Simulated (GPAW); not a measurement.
# Cost against accuracy in the optics of BaTiO3, part 2 of 2

How far do the settings move the optical read-outs of BaTiO3? The cell comes from an older database entry, whose edges can differ from later determinations, mostly by under a per cent.

GPAW 26.7.0; DFT, LDA, plane-wave PAW (GPAW data sets), scalar-relativistic, RPA, optical limit.

So far, electronic dielectric constant ε∞, mean over x, y and z (by symmetry where fewer were run): step 3 (dielectric function, RPA) 6.05.

The database entry behind the starting cell differs from later determinations by our own check (c/a about 0.6 % short), so it need not match the best structure at ambient conditions.

## Step 7: Scissors of 1.6 eV

File df.py:

```python
from gpaw.response.df import DielectricFunction

df = DielectricFunction('full.gpw', frequencies={'type': 'nonlinear', 'domega0': 0.03, 'omega2': 8},
                        ecut=50,
                        eta=0.15,
                        nbands=68,
                        eshift=1.6,
                        txt='df.txt')
for direction in ['x', 'z']:
    df.get_dielectric_function(xc='RPA', direction=direction, filename=f'df_{direction}.csv')
```

The run is started by

```sh
$ OMP_NUM_THREADS=1 python df.py
```

What it wrote:

```text
Using integrator: PointIntegrator
NonLinearFrequencyDescriptor(from 0.000 to 99.342 eV, 540 points)
Nonperiodic BCs:  [False False False]
Using integrator: PointIntegrator
NonLinearFrequencyDescriptor(from 0.000 to 99.342 eV, 540 points)
Nonperiodic BCs:  [False False False]

Calculating chi0 body with:
    Ground state adapter containing:
    Number of spins: 1
    Number of kpoints: 512
    Number of irreducible kpoints: 75
    Number of completely occupied states: 20
    Number of partially occupied states: 20

    Linear response parametrization:
    q_c: [0.0, 0.0, 0.0]
[...]
Calculating chi0 optical extensions with:
    Ground state adapter containing:
    Number of spins: 1
    Number of kpoints: 512
    Number of irreducible kpoints: 75
    Number of completely occupied states: 20
    Number of partially occupied states: 20

    Linear response parametrization:
    Number of frequency points: 540
    Planewave cutoff: 50.0
    Number of bands: 68
    Number of planewaves: 57
    Broadening (eta): 0.15
Integrating chi0 head and wings.

Symmetries of q_c:
    Direct symmetries (Uq -> q): 8
    Indirect symmetries (TUq -> q): 8
In total 16 allowed symmetries.

75 groups of equivalent kpoints. 85.3515625% reduction.

Integral kind: spectral function wings
```

Elapsed: 30 s, on 1 thread of Arm Neoverse V2, shared host; peak memory 0.37 GiB.

Numbers from this step:

* electronic dielectric constant ε∞, mean over x, y and z (by symmetry where fewer were run): 4.990
* main peak of Im epsilon, first axis: 5.653 eV

The runs together, line E ∥ x. The Im ε, E ∥ x by photon energy; read off at these points:

```csv
photon energy (eV),base run,scissors of 1.6 eV
0.00,0,0
0.50,0.0365,0.0124
1.00,0.0849,0.0262
1.50,0.178,0.0430
2.00,0.640,0.0660
2.50,1.90,0.102
3.00,3.52,0.175
3.50,5.24,0.478
4.00,7.33,1.49
4.07,7.42,1.79
4.50,5.51,3.26
5.00,3.72,5.07
5.50,2.81,6.70
5.66,2.72,7.44
6.00,3.21,6.21
6.50,3.34,3.75
7.00,4.46,2.96
7.27,4.93,2.72
7.50,4.51,2.96
8.00,3.95,3.29
8.50,4.41,4.27
8.89,4.69,4.93
9.00,4.70,4.76
9.50,3.64,3.87
10.00,3.67,4.48
10.50,3.76,4.69
11.00,2.64,3.65
11.50,2.34,3.80
12.00,1.77,3.88
12.50,1.33,2.65
13.00,0.960,2.48
13.50,0.824,1.94
```

ε∞ goes from 6.05 to 4.99 and the main peak goes from 4.05 to 5.65 eV, at about the same cost with the bands' step included (this step alone took 30 s, against 30 s).

## Step 8: Scissors of 2 eV

Changes to df.py since step 7:

```diff
@@ -6,3 +6,3 @@
                         nbands=68,
-                        eshift=1.6,
+                        eshift=2.0,
                         txt='df.txt')
```

The run is started by

```sh
$ OMP_NUM_THREADS=1 python df.py
```

What it wrote:

```text
Using integrator: PointIntegrator
NonLinearFrequencyDescriptor(from 0.000 to 99.342 eV, 540 points)
Nonperiodic BCs:  [False False False]
Using integrator: PointIntegrator
NonLinearFrequencyDescriptor(from 0.000 to 99.342 eV, 540 points)
Nonperiodic BCs:  [False False False]

Calculating chi0 body with:
    Ground state adapter containing:
    Number of spins: 1
    Number of kpoints: 512
    Number of irreducible kpoints: 75
    Number of completely occupied states: 20
    Number of partially occupied states: 20

    Linear response parametrization:
    q_c: [0.0, 0.0, 0.0]
[...]
Calculating chi0 optical extensions with:
    Ground state adapter containing:
    Number of spins: 1
    Number of kpoints: 512
    Number of irreducible kpoints: 75
    Number of completely occupied states: 20
    Number of partially occupied states: 20

    Linear response parametrization:
    Number of frequency points: 540
    Planewave cutoff: 50.0
    Number of bands: 68
    Number of planewaves: 57
    Broadening (eta): 0.15
Integrating chi0 head and wings.

Symmetries of q_c:
    Direct symmetries (Uq -> q): 8
    Indirect symmetries (TUq -> q): 8
In total 16 allowed symmetries.

75 groups of equivalent kpoints. 85.3515625% reduction.

Integral kind: spectral function wings
```

Run time: 30 s. Hardware: 1 thread; peak memory 0.37 GiB.

This step gave:

- electronic dielectric constant ε∞, mean over x, y and z (by symmetry where fewer were run): 4.803
- main peak of Im epsilon, first axis: 6.051 eV

The runs together, line E ∥ x. The Im ε, E ∥ x by photon energy; read off at these points:

| photon energy (eV) | base run | scissors of 2 eV |
| --- | --- | --- |
| 0.00 | 0 | 0 |
| 0.50 | 0.0365 | 0.0101 |
| 1.00 | 0.0849 | 0.0212 |
| 1.50 | 0.178 | 0.0342 |
| 2.00 | 0.640 | 0.0511 |
| 2.50 | 1.90 | 0.0754 |
| 3.00 | 3.52 | 0.116 |
| 3.50 | 5.24 | 0.203 |
| 4.00 | 7.33 | 0.662 |
| 4.07 | 7.42 | 0.784 |
| 4.50 | 5.51 | 1.92 |
| 5.00 | 3.72 | 3.54 |
| 5.50 | 2.81 | 5.26 |
| 6.00 | 3.21 | 7.34 |
| 6.07 | 3.24 | 7.43 |
| 6.50 | 3.34 | 5.54 |
| 7.00 | 4.46 | 3.74 |
| 7.27 | 4.93 | 3.29 |
| 7.50 | 4.51 | 2.82 |
| 8.00 | 3.95 | 3.21 |
| 8.50 | 4.41 | 3.35 |
| 9.00 | 4.70 | 4.47 |
| 9.28 | 3.86 | 4.93 |
| 9.50 | 3.64 | 4.51 |
| 10.00 | 3.67 | 3.96 |
| 10.50 | 3.76 | 4.42 |
| 11.00 | 2.64 | 4.69 |
| 11.50 | 2.34 | 3.65 |
| 12.00 | 1.77 | 3.67 |
| 12.50 | 1.33 | 3.78 |
| 13.00 | 0.960 | 2.65 |
| 13.50 | 0.824 | 2.35 |

ε∞ goes from 6.05 to 4.80 and the main peak goes from 4.05 to 6.05 eV, at about the same cost with the bands' step included (this step alone took 30 s, against 30 s).

The most distinct maxima of the Im ε, E ∥ x (base run) lie at 4.07 and 7.27 eV, the highest at 4.07 eV. 

## Step 9: Runs side by side

Times include the step that made the bands; memory is that of the last step alone.

Times are for 1 thread of Arm Neoverse V2, shared host. The series side by side:

```csv
no.,run,"electronic dielectric constant ε∞, mean over x, y and z (by symmetry where fewer were run)","main peak of Im epsilon, first axis (eV)",time,memory (GiB)
1,"dielectric function, RPA",6.049,4.048,4.8 min,0.37
2,scissors of 0.4 eV,5.721,4.448,4.8 min,0.37
3,scissors of 0.8 eV,5.443,4.849,4.8 min,0.37
4,scissors of 1.2 eV,5.202,5.250,4.8 min,0.37
5,scissors of 1.6 eV,4.990,5.653,4.8 min,0.37
6,scissors of 2 eV,4.803,6.051,4.8 min,0.37
```

## Step 10: What came out

```
electronic dielectric constant ε∞, mean over x, y and z (by symmetry where fewer were run) (RPA) : 6.05
main peak of Im epsilon, first axis                                                              : 4.05 eV
```

**Reading.** ε∞ moves most in “scissors of 2 eV” (-21 %), “scissors of 1.6 eV” (-17 %) and “scissors of 1.2 eV” (-14 %). On the mesh the gap is 1.72 eV and the least direct gap 2.00 eV, so on this mesh the band edges lie at different points. Across the runs of step 9 the electronic dielectric constant ε∞, mean over x, y and z (by symmetry where fewer were run) runs from 4.80 (scissors of 2 eV) to 6.05 (dielectric function, RPA). Excitons and phonon-assisted transitions are missing; LDA gaps are as a rule too small, which pulls the onset down and ε∞ up. Spin-orbit coupling is left out although heavy atoms are present. The sum runs over mesh points, so small or evenly spaced maxima can still be ripples of the mesh. In this version of GPAW the matrix elements of the optical limit are incomplete, which can lower ε − 1 by up to a tenth where first-row anions or d states rule, and shift it by more in d metals.

[Machine, clock and banner lines and Python warnings are left out of the logs.]

[Logs are printed without paths, hosts, clocks, repeated set-up lines and the standing remarks that a program may print on its own settings, such as how far it seeks lower states.]

[Hosts, paths, dates, database ids (printed as entryN), source tags and the programs' standing remarks are cut or masked in the printed files.]
